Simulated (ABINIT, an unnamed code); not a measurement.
# Quasiparticle gap of BeSe (F-43m) in ABINIT, part 2 of 3

Wanted: ground state, empty states, screening and self-energy for BeSe (F-43m).

ABINIT 10.8.3.22 (patched build); PBE and many-body steps on it, plane waves. Known limits of the many-body steps: not at the basis limit; exchange with frozen shells missing; no spin-orbit coupling; coarse k mesh.

So far. Step 2 (Ground state): The gap is indirect, with the least direct gap 2.16 eV higher.

The database entry behind the starting cell differs from later determinations by our own check (about 1.3 % short), so it need not match the best structure at ambient conditions.

**3. Bands along the symmetry lines**

Level of this step: DFT, PBE, plane waves, norm-conserving pseudopotentials (ABINIT).

The cheap functional maps the bands first; the places of the edges decide which points the dearer methods must see.

The input, run.abi:

```
acell 3*1.0 Angstrom
rprim 
  -0.000000000000 2.535000000000 2.535000000000
  2.535000000000 0.000000000000 2.535000000000
  2.535000000000 2.535000000000 -0.000000000000
ntypat 2
znucl 4 34
natom 2
typat 1 2
xred 
  0.000000000000 0.000000000000 0.000000000000
  0.250000000000 0.250000000000 0.250000000000
pp_dirpath "pseudos"
pseudos "Be.upf, Se.upf"
ecut 39
iscf -2
irdden 1
kptopt 0
nkpt 50
kpt 
  0.00000000 0.00000000 0.00000000
  -0.06250000 -0.06250000 0.00000000
  -0.12500000 -0.12500000 0.00000000
  -0.18750000 -0.18750000 0.00000000
  -0.25000000 -0.25000000 0.00000000
  -0.31250000 -0.31250000 0.00000000
  -0.37500000 -0.37500000 0.00000000
  -0.43750000 -0.43750000 0.00000000
  -0.50000000 -0.50000000 0.00000000
  -0.48437500 -0.48437500 0.03125000
  -0.46875000 -0.46875000 0.06250000
  -0.45312500 -0.45312500 0.09375000
  -0.43750000 -0.43750000 0.12500000
  -0.42187500 -0.42187500 0.15625000
  -0.40625000 -0.40625000 0.18750000
  -0.39062500 -0.39062500 0.21875000
  -0.37500000 -0.37500000 0.25000000
  -0.37500000 0.00000000 0.37500000
  -0.32812500 0.00000000 0.32812500
  -0.28125000 0.00000000 0.28125000
  -0.23437500 0.00000000 0.23437500
  -0.18750000 0.00000000 0.18750000
  -0.14062500 0.00000000 0.14062500
  -0.09375000 0.00000000 0.09375000
  -0.04687500 0.00000000 0.04687500
  0.00000000 0.00000000 0.00000000
  0.00000000 0.00000000 0.06250000
  0.00000000 0.00000000 0.12500000
  0.00000000 0.00000000 0.18750000
  0.00000000 0.00000000 0.25000000
  0.00000000 0.00000000 0.31250000
  0.00000000 0.00000000 0.37500000
  0.00000000 0.00000000 0.43750000
  0.00000000 0.00000000 0.50000000
  -0.06250000 -0.03125000 0.46875000
  -0.12500000 -0.06250000 0.43750000
  -0.18750000 -0.09375000 0.40625000
  -0.25000000 -0.12500000 0.37500000
  -0.31250000 -0.15625000 0.34375000
  -0.37500000 -0.18750000 0.31250000
  -0.43750000 -0.21875000 0.28125000
  -0.50000000 -0.25000000 0.25000000
  -0.50000000 -0.28125000 0.21875000
  -0.50000000 -0.31250000 0.18750000
  -0.50000000 -0.34375000 0.15625000
  -0.50000000 -0.37500000 0.12500000
  -0.50000000 -0.40625000 0.09375000
  -0.50000000 -0.43750000 0.06250000
  -0.50000000 -0.46875000 0.03125000
  -0.50000000 -0.50000000 0.00000000
istwfk *1
nband 17
nbdbuf 2
tolwfr 1e-08
nstep 40
prtwf 0
prtvol 0
indata_prefix "in"
outdata_prefix "out"
tmpdata_prefix "tmp"
```

On the command line:

```sh
$ abinit run.abi > log
```

Numbers of over 12 decimals in the logs are rounded to 6 here.

The program printed:

```text
.Version 10.8.3.22 of ABINIT. v10.8.2 released Aug 2026.

 Symmetries : space group F-4 3 m (#216); Bravais cF (face-center cubic)
[... echo of the input left out ...]
== DATASET  1 ==================================================================
-   mpi_nproc: 1, omp_nthreads: -1 (-1 if OMP is not activated)

--- !DatasetInfo
iteration_state: {dtset: 1, }
dimensions: {natom: 2, nkpt: 50, mband: 17, nsppol: 1, nspinor: 1, nspden: 1, mpw: 2637, }
cutoff_energies: {ecut:  39.0, pawecutdg:  -1.0, }
electrons: {nelect:   2.00000000E+01, charge:   0.00000000E+00, occopt:   1.00000000E+00, tsmear:   1.00000000E-02, }

 Real(R)+Recip(G) space primitive vectors, cartesian coordinates (Bohr,Bohr^-1):
 R(1)=  0.0000000  4.7904557  4.7904557  G(1)= -0.1043742  0.1043742  0.1043742
 R(2)=  4.7904557  0.0000000  4.7904557  G(2)=  0.1043742 -0.1043742  0.1043742
 R(3)=  4.7904557  4.7904557  0.0000000  G(3)=  0.1043742  0.1043742 -0.1043742
 Unit cell volume ucvol=  2.1986722E+02 bohr^3
 Angles (23,13,12)=  6.00000000E+01  6.00000000E+01  6.00000000E+01 degrees

 getcut: wavevector=  0.0000  0.0000  0.0000  ngfft=  40  40  40
         ecut(hartree)=     39.000   => boxcut(ratio)=   2.10025

--- Pseudopotential description ------------------------------------------------
- Be Generated using ONCVPSP code by D. R. Hamann
-  4.00000   4.00000  171031                  znucl, zion, pspdat
12 -101130 1 -1 1358                          pspcod,pspxc,lmax,lloc,mmax
     nproj     2     2     0
  pspatm : epsatm=    3.09777737
         --- l  ekb(1:nproj) -->
             0   -6.963791   -2.566656
             1   -2.597416   -0.573818
 pspatm: atomic psp has been read  and splines computed

- Se Generated using ONCVPSP code by D. R. Hamann
- 34.00000  16.00000  171031                  znucl, zion, pspdat
12 -101130 2 -1 1214                          pspcod,pspxc,lmax,lloc,mmax
     nproj     2     2     2
  pspatm : epsatm=   29.53331881
         --- l  ekb(1:nproj) -->
             0    8.980642    1.012006
[...]
pspatm: atomic psp has been read  and splines computed

--------------------------------------------------------------------------------

================================================================================
 prteigrs : about to open file out_EIG
 Non-SCF case, kpt    1 (  0.00000  0.00000  0.00000), residuals and eigenvalues=
  3.15E-09  8.97E-10  1.87E-09  5.22E-09  3.07E-09  4.83E-09  3.47E-09  1.43E-09
  2.21E-09  3.03E-09  2.36E-09  2.90E-09  4.57E-09  8.71E-09  3.71E-09  9.73E-09
  1.09E-07
 -3.5087E+00 -1.5711E+00 -1.5711E+00 -1.5711E+00 -1.5708E+00 -1.5708E+00
 -3.6727E-01  1.5048E-01  1.5048E-01  1.5048E-01  3.2313E-01  3.3511E-01
  3.3511E-01  3.3511E-01  6.0338E-01  6.1793E-01  6.1793E-01
 Non-SCF case, kpt    2 ( -0.06250 -0.06250  0.00000), residuals and eigenvalues=
[...]
Non-SCF case, kpt    3 ( -0.12500 -0.12500  0.00000), residuals and eigenvalues=
[...]
1.61E-05
[...]
3.7267E-01  3.7267E-01  5.2667E-01  6.3042E-01  6.3131E-01
[...]
Non-SCF case, kpt   49 ( -0.50000 -0.46875  0.03125), residuals and eigenvalues=
[...]
5.9091E-01  5.9246E-01  7.0194E-01  7.0334E-01  7.5878E-01
 Non-SCF case, kpt   50 ( -0.50000 -0.50000  0.00000), residuals and eigenvalues=
[...]
-3.5087E+00 -1.5711E+00 -1.5710E+00 -1.5710E+00 -1.5708E+00 -1.5708E+00
 -2.9557E-01 -4.4283E-02  4.7209E-02  4.7209E-02  2.4369E-01  3.0482E-01
  5.9517E-01  5.9517E-01  7.0882E-01  7.1081E-01  7.6549E-01

--- !ResultsGS
iteration_state: {dtset: 1, }
comment   : Summary of ground state results
lattice_vectors:
- [ -0.0000000,   4.7904557,   4.7904557, ]
- [  4.7904557,   0.0000000,   4.7904557, ]
- [  4.7904557,   4.7904557,  -0.0000000, ]
lattice_lengths: [   6.77473,    6.77473,    6.77473, ]
lattice_angles: [ 60.000,  60.000,  60.000, ] # degrees, (23, 13, 12)
lattice_volume:   2.1986722E+02
convergence: {deltae:  0.000E+00, res2:  0.000E+00, residm:  9.963E-09, diffor:  0.000E+00, }
etotal    :  -1.35248268E+02
entropy   :   0.00000000E+00
fermie    :   1.50479121E-01
cartesian_stress_tensor: null
pressure_GPa: null
xred      :
- [  0.0000E+00,   0.0000E+00,   0.0000E+00, Be]
- [  2.5000E-01,   2.5000E-01,   2.5000E-01, Se]
cartesian_forces: null
force_length_stats: {min: null, max: null, mean: null, }

 Integrated electronic density in atomic spheres:
 ------------------------------------------------
 Atom  Sphere_radius  Integrated_density
[...]
================================================================================

 ----iterations are completed or convergence reached----

 Mean square residual over all n,k,spin=   44.974E-10; max=  99.628E-10
 reduced coordinates (array xred) for    2 atoms
       0.000000000000      0.000000000000      0.000000000000
       0.250000000000      0.250000000000      0.250000000000

 cartesian coordinates (angstrom) at end:
    1      0.000000     0.000000     0.000000
    2      1.267500     1.267500     1.267500
 length scales=  1.889726125908  1.889726125908  1.889726125908 bohr
              =  1.000000000000  1.000000000000  1.000000000000 angstroms
 prteigrs : about to open file out_EIG
 Eigenvalues (hartree) for nkpt=  50  k points:
 kpt#   1, nband= 17, wtk=  1.00000, kpt=  0.0000  0.0000  0.0000 (reduced coord)
[...]
kpt#   2, nband= 17, wtk=  1.00000, kpt= -0.0625 -0.0625  0.0000 (reduced coord)
[...]
kpt#   3, nband= 17, wtk=  1.00000, kpt= -0.1250 -0.1250  0.0000 (reduced coord)
[...]
kpt#  49, nband= 17, wtk=  1.00000, kpt= -0.5000 -0.4687  0.0313 (reduced coord)
[...]
0.75878
 kpt#  50, nband= 17, wtk=  1.00000, kpt= -0.5000 -0.5000  0.0000 (reduced coord)
  -3.50872   -1.57110   -1.57101   -1.57101   -1.57083   -1.57077   -0.29557   -0.04428
   0.04721    0.04721    0.24369    0.30482    0.59517    0.59517    0.70882    0.71081
   0.76549

== END DATASET(S) ==============================================================
================================================================================

 -outvars: echo values of variables after computation  --------
            nband          17
             nkpt          50
          spgroup         216
 [... the other variables as echoed above ...]

 Calculation completed.
```

This step gave:

```yaml
gap: 2.536 eV
k_of_the_valence_top: 0, 0, 0
k_of_the_conduction_bottom: -0.5, -0.5, 0
least_direct_gap: 4.698 eV
```

The gap is 2.536 eV, as in the run before at this level.

The electronic bands at the labelled points (eV, zero at the top of the highest filled band):

```tsv
point	band 7	band 8	band 9	band 10	band 11	band 12	band 13	band 14
Γ	-14.09	0.00	0.00	0.00	4.70	5.02	5.02	5.02
halfway	-13.27	-3.03	-1.75	-1.75	3.75	5.88	8.19	8.19
X	-12.14	-5.30	-2.81	-2.81	2.54	4.20	12.10	12.10
halfway	-12.13	-5.18	-3.37	-2.69	3.05	4.86	11.39	11.53
U	-12.15	-4.85	-4.26	-2.35	3.72	6.93	9.95	10.39
jump to K	-12.15	-4.85	-4.26	-2.35	3.72	6.93	9.95	10.39
halfway	-13.21	-3.79	-2.32	-0.66	5.47	6.23	6.70	8.00
Γ	-14.09	0.00	0.00	0.00	4.70	5.02	5.02	5.02
halfway	-13.48	-3.55	-0.67	-0.67	4.64	5.96	5.96	8.65
L	-12.64	-5.98	-1.14	-1.14	4.51	6.00	6.00	10.15
halfway	-12.39	-5.47	-3.00	-1.99	5.51	5.84	8.56	9.93
W	-12.10	-4.58	-4.03	-3.50	6.20	7.30	7.40	8.30
halfway	-12.12	-5.06	-3.32	-3.19	3.79	5.27	10.28	10.81
X	-12.14	-5.30	-2.81	-2.81	2.54	4.20	12.10	12.10
```

The electronic bands as a text plot (rows in eV, shown from -8.0 to 8.5 only):

```
    8.2 |     ++            +++++                        ++
    7.5 |                   ++++ ++        +         +    ++
    6.8 |    +            +   +++  ++               +    + +
    6.1 |  +++++         +      +++      ++ +++++++++ +++++ +
    5.4 | +     ++      +     ++++++++  ++++         +++   + +
    4.7 |++++     +    +    ++     ++++++++++++++++++       + ++
    4.1 |    +++   ++++   ++                                 +  +
    3.4 |       ++     +++                                    +
    2.7 |         +++++                                        ++
    2.0 |
    1.3 |
    0.6 |
   -0.1 |**                      **********
   -0.8 |  **                 ***  ***     ******
   -1.5 |  *****            **   ****    **      *****
   -2.1 |    *  **       ***    *          *        ****
   -2.8 |     **  *******     ** **                   * *     ***
   -3.5 |              **   **  *           *          * *****
   -4.2 |       **       ***  **             **         ****
   -4.9 |         ***  *******                         *********
   -5.6 |            **                        **   ***         *
   -6.3 |                                        ***
   -7.0 |
   -7.7 |
         Γ           X  U|K            Γ         L        W     X
```

**4. Empty states on the mesh, 4×4×4 mesh, 91 bands**

The sums over transitions need many empty states on a uniform mesh; this step solves for them.

The input, run.abi:

```
acell 3*1.0 Angstrom
rprim 
  -0.000000000000 2.535000000000 2.535000000000
  2.535000000000 0.000000000000 2.535000000000
  2.535000000000 2.535000000000 -0.000000000000
ntypat 2
znucl 4 34
natom 2
typat 1 2
xred 
  0.000000000000 0.000000000000 0.000000000000
  0.250000000000 0.250000000000 0.250000000000
pp_dirpath "pseudos"
pseudos "Be.upf, Se.upf"
ecut 39
ngkpt 4 4 4
nshiftk 1
shiftk 0 0 0
kptopt 1
chksymbreak 0
iscf -2
irdden 1
istwfk *1
nband 91
nbdbuf 8
tolwfr 1e-09
nstep 60
prtvol 0
indata_prefix "in"
outdata_prefix "out"
tmpdata_prefix "tmp"
```

On the command line:

```sh
$ abinit run.abi > log
```

The program printed:

```text
.Version 10.8.3.22 of ABINIT. v10.8.2 released Aug 2026.

 Symmetries : space group F-4 3 m (#216); Bravais cF (face-center cubic)
[... echo of the input left out ...]
== DATASET  1 ==================================================================
-   mpi_nproc: 1, omp_nthreads: -1 (-1 if OMP is not activated)

--- !DatasetInfo
iteration_state: {dtset: 1, }
dimensions: {natom: 2, nkpt: 8, mband: 91, nsppol: 1, nspinor: 1, nspden: 1, mpw: 2637, }
cutoff_energies: {ecut:  39.0, pawecutdg:  -1.0, }
electrons: {nelect:   2.00000000E+01, charge:   0.00000000E+00, occopt:   1.00000000E+00, tsmear:   1.00000000E-02, }

 Real(R)+Recip(G) space primitive vectors, cartesian coordinates (Bohr,Bohr^-1):
 R(1)=  0.0000000  4.7904557  4.7904557  G(1)= -0.1043742  0.1043742  0.1043742
 R(2)=  4.7904557  0.0000000  4.7904557  G(2)=  0.1043742 -0.1043742  0.1043742
 R(3)=  4.7904557  4.7904557  0.0000000  G(3)=  0.1043742  0.1043742 -0.1043742
 Unit cell volume ucvol=  2.1986722E+02 bohr^3
 Angles (23,13,12)=  6.00000000E+01  6.00000000E+01  6.00000000E+01 degrees

 getcut: wavevector=  0.0000  0.0000  0.0000  ngfft=  40  40  40
         ecut(hartree)=     39.000   => boxcut(ratio)=   2.10025

--- Pseudopotential description ------------------------------------------------
- Be Generated using ONCVPSP code by D. R. Hamann
-  4.00000   4.00000  171031                  znucl, zion, pspdat
12 -101130 1 -1 1358                          pspcod,pspxc,lmax,lloc,mmax
     nproj     2     2     0
  pspatm : epsatm=    3.09777737
         --- l  ekb(1:nproj) -->
             0   -6.963791   -2.566656
             1   -2.597416   -0.573818
 pspatm: atomic psp has been read  and splines computed

- Se Generated using ONCVPSP code by D. R. Hamann
- 34.00000  16.00000  171031                  znucl, zion, pspdat
12 -101130 2 -1 1214                          pspcod,pspxc,lmax,lloc,mmax
     nproj     2     2     2
  pspatm : epsatm=   29.53331881
         --- l  ekb(1:nproj) -->
             0    8.980642    1.012006
[...]
pspatm: atomic psp has been read  and splines computed

--------------------------------------------------------------------------------

================================================================================
 prteigrs : about to open file out_EIG
 Non-SCF case, kpt    1 (  0.00000  0.00000  0.00000), residuals and eigenvalues=
  9.63E-10  2.62E-10  1.47E-10  9.25E-11  9.92E-11  1.33E-10  5.12E-10  2.66E-10
  5.76E-10  7.62E-10  8.64E-10  2.06E-10  7.92E-10  4.02E-10  2.47E-11  2.47E-11
  5.60E-11  2.80E-10  3.40E-10  7.02E-10  2.13E-11  5.15E-11  3.51E-11  5.37E-11
[...]
-3.5087E+00 -1.5711E+00 -1.5711E+00 -1.5711E+00 -1.5708E+00 -1.5708E+00
 -3.6727E-01  1.5048E-01  1.5048E-01  1.5048E-01  3.2313E-01  3.3511E-01
  3.3511E-01  3.3511E-01  6.0338E-01  6.1793E-01  6.1793E-01  6.9316E-01
[...]
3.6145E+00  3.6176E+00  3.6176E+00  3.6176E+00  3.7097E+00  3.7097E+00
  3.7097E+00  3.8222E+00  3.8237E+00  3.8284E+00  3.8292E+00  3.8301E+00
  3.8485E+00
 prteigrs : prtvol=0 or 1, do not print more k-points.

--- !ResultsGS
iteration_state: {dtset: 1, }
comment   : Summary of ground state results
lattice_vectors:
- [ -0.0000000,   4.7904557,   4.7904557, ]
- [  4.7904557,   0.0000000,   4.7904557, ]
- [  4.7904557,   4.7904557,  -0.0000000, ]
lattice_lengths: [   6.77473,    6.77473,    6.77473, ]
lattice_angles: [ 60.000,  60.000,  60.000, ] # degrees, (23, 13, 12)
lattice_volume:   2.1986722E+02
convergence: {deltae:  0.000E+00, res2:  0.000E+00, residm:  9.987E-10, diffor:  0.000E+00, }
etotal    :  -1.35248268E+02
entropy   :   0.00000000E+00
fermie    :   1.50479121E-01
cartesian_stress_tensor: null
pressure_GPa: null
xred      :
- [  0.0000E+00,   0.0000E+00,   0.0000E+00, Be]
- [  2.5000E-01,   2.5000E-01,   2.5000E-01, Se]
cartesian_forces: null
force_length_stats: {min: null, max: null, mean: null, }

 Integrated electronic density in atomic spheres:
 ------------------------------------------------
 Atom  Sphere_radius  Integrated_density
[...]
================================================================================

 ----iterations are completed or convergence reached----

 Mean square residual over all n,k,spin=   34.193E-11; max=  99.868E-11
 reduced coordinates (array xred) for    2 atoms
[...]
0.250000000000      0.250000000000      0.250000000000

 cartesian coordinates (angstrom) at end:
    1      0.000000     0.000000     0.000000
    2      1.267500     1.267500     1.267500
 length scales=  1.889726125908  1.889726125908  1.889726125908 bohr
              =  1.000000000000  1.000000000000  1.000000000000 angstroms
 prteigrs : about to open file out_EIG
 Eigenvalues (hartree) for nkpt=   8  k points:
 kpt#   1, nband= 91, wtk=  0.01563, kpt=  0.0000  0.0000  0.0000 (reduced coord)
[...]
3.40778    3.40778    3.43619    3.43619    3.43619    3.61448    3.61448    3.61765
   3.61765    3.61765    3.70967    3.70967    3.70967    3.82216    3.82365    3.82843
   3.82917    3.83013    3.84854
 prteigrs : prtvol=0 or 1, do not print more k-points.

== END DATASET(S) ==============================================================
================================================================================

 -outvars: echo values of variables after computation  --------
            nband          91
             nkpt           8
          spgroup         216
 [... the other variables as echoed above ...]

 Calculation completed.
```

This step gave:

| Property | Result |
| --- | --- |
| gap | 2.536 eV |
| k of the valence top | 0, 0, 0 |
| k of the conduction bottom | 0.5, 0.5, 0 |
| least direct gap | 4.698 eV |
| k points computed | 8 |
| lowest point of the top converged band, above the valence top | 89.3829 eV |

On this mesh the gap is 2.536 eV.

**5. Screening, 4×4×4 mesh, 83 bands, screening to 176.9 eV**

The RPA dielectric matrix is built and inverted for each q.

This step: RPA screening on PBE, plane waves, norm-conserving pseudopotentials.

run.abi: that of step 4 with these lines changed.

```diff
@@ -20,10 +20,11 @@
 chksymbreak 0
-iscf -2
-irdden 1
 istwfk *1
-nband 91
-nbdbuf 8
-tolwfr 1e-09
-nstep 60
-prtvol 0
+occopt 1
+irdwfk 1
+optdriver 3
+nband 83
+ecuteps 6.5
+inclvkb 2
+awtr 1
+symchi 1
 indata_prefix "in"
```

On the command line:

```sh
$ abinit run.abi > log
```

The program printed:

```text
.Version 10.8.3.22 of ABINIT. v10.8.2 released Aug 2026.

 Symmetries : space group F-4 3 m (#216); Bravais cF (face-center cubic)
[... echo of the input left out ...]
== DATASET  1 ==================================================================
-   mpi_nproc: 1, omp_nthreads: -1 (-1 if OMP is not activated)

--- !DatasetInfo
iteration_state: {dtset: 1, }
dimensions: {natom: 2, nkpt: 8, mband: 83, nsppol: 1, nspinor: 1, nspden: 1, mpw: 2637, }
cutoff_energies: {ecut:  39.0, pawecutdg:  -1.0, }
electrons: {nelect:   2.00000000E+01, charge:   0.00000000E+00, occopt:   1.00000000E+00, tsmear:   1.00000000E-02, }

 SCREENING: Calculation of the susceptibility and dielectric matrices

 Based on a program developped by R.W. Godby, V. Olevano, G. Onida, and L. Reining.
 Incorporated in ABINIT by V. Olevano, G.-M. Rignanese, and M. Torrent.
.Using double precision arithmetic ; gwpc =  8

[... cell and pseudopotentials left out ...]
--------------------------------------------------------------------------------

 ==== K-mesh for the wavefunctions ====
 Number of points in the irreducible wedge :     8
[... list of points left out ...]
 Together with 24 symmetry operations and time-reversal symmetry
 yields    64 points in the full Brillouin Zone.

 ==== Q-mesh for the screening function ====
 Number of points in the irreducible wedge :     8
[... list of points left out ...]
 Together with 24 symmetry operations and time-reversal symmetry
 yields    64 points in the full Brillouin Zone.

 setmesh: FFT mesh size selected  =    27x   27x   27
          total number of points  =        19683

 vcoul_init : cutoff-mode = AUXILIARY_FUNCTION
 q-points for optical limit:   1
     1)      0.000010    0.000020    0.000030

- screening: taking advantage of time-reversal symmetry
- Maximum band index for partially occupied states nbvw = 10
- Remaining bands to be divided among processors   nbcw = 73
- Number of bands treated by each node ~73

 Number of electrons calculated from density =   20.0000; Expected =   20.0000
 average of density, n =  0.090964
 r_s =    1.3794
 omega_plasma =   29.0931 [eV]

 calculating chi0 at frequencies [eV] :
  1    0.000000E+00    0.000000E+00
  2    0.000000E+00    2.909312E+01

--------------------------------------------------------------------------------
  q-point number  1        q = ( 0.000000, 0.000000, 0.000000) [r.l.u.]
--------------------------------------------------------------------------------
[... chi0 elements left out ...]
 For q-point:  0.000010 0.000020 0.000030
  dielectric constant =   6.9087
  dielectric constant without local fields =   7.8916

  Average fulfillment of the sum rule on Im[epsilon] for q-point    1 :     62.69  [%]
[... wings left out ...]
  q-point number  2        q = ( 0.250000, 0.000000, 0.000000) [r.l.u.]
--------------------------------------------------------------------------------
[... chi0 elements left out ...]
  Average fulfillment of the sum rule on Im[epsilon] for q-point    2 :     75.40  [%]

 [... 6 further q-points ...]
```

Numbers from this step:

* ε∞ with local fields, on this mesh, along the program's q direction: 6.909
* the same without local fields: 7.892
* plasma frequency: 29.09 eV
* plane waves in the screening matrix: 169

Local fields lower ε∞ by 12 %. On a Γ-centred mesh this coarse the value itself is usually too large, while a short band sum pulls it down.

(Continued in part 3 of 3.)

[Paths, hosts, dates, memory and timing lines, banners, echoed tables and standing remarks are left out of the program output.]

[Logs are printed without paths, hosts, clocks, repeated set-up lines and the standing remarks that a program may print on its own settings, such as how far it seeks lower states.]

[Runs of the session that timed out or met a known fault of the program may be left out.]

[Hosts, paths, dates, database ids (printed as entryN), source tags and the programs' standing remarks are cut or masked in the printed files.]

[G0W0 gaps are taken among the corrected bands and points alone; a level outside them can change the order at an edge.]

[Where the unnamed code stands beside ABINIT at settings called matched, ABINIT's density can come from a denser mesh and the files from another edition; pairs whose starting gaps differed by over 0.03 eV were left out, so agreement reads better than it is.]
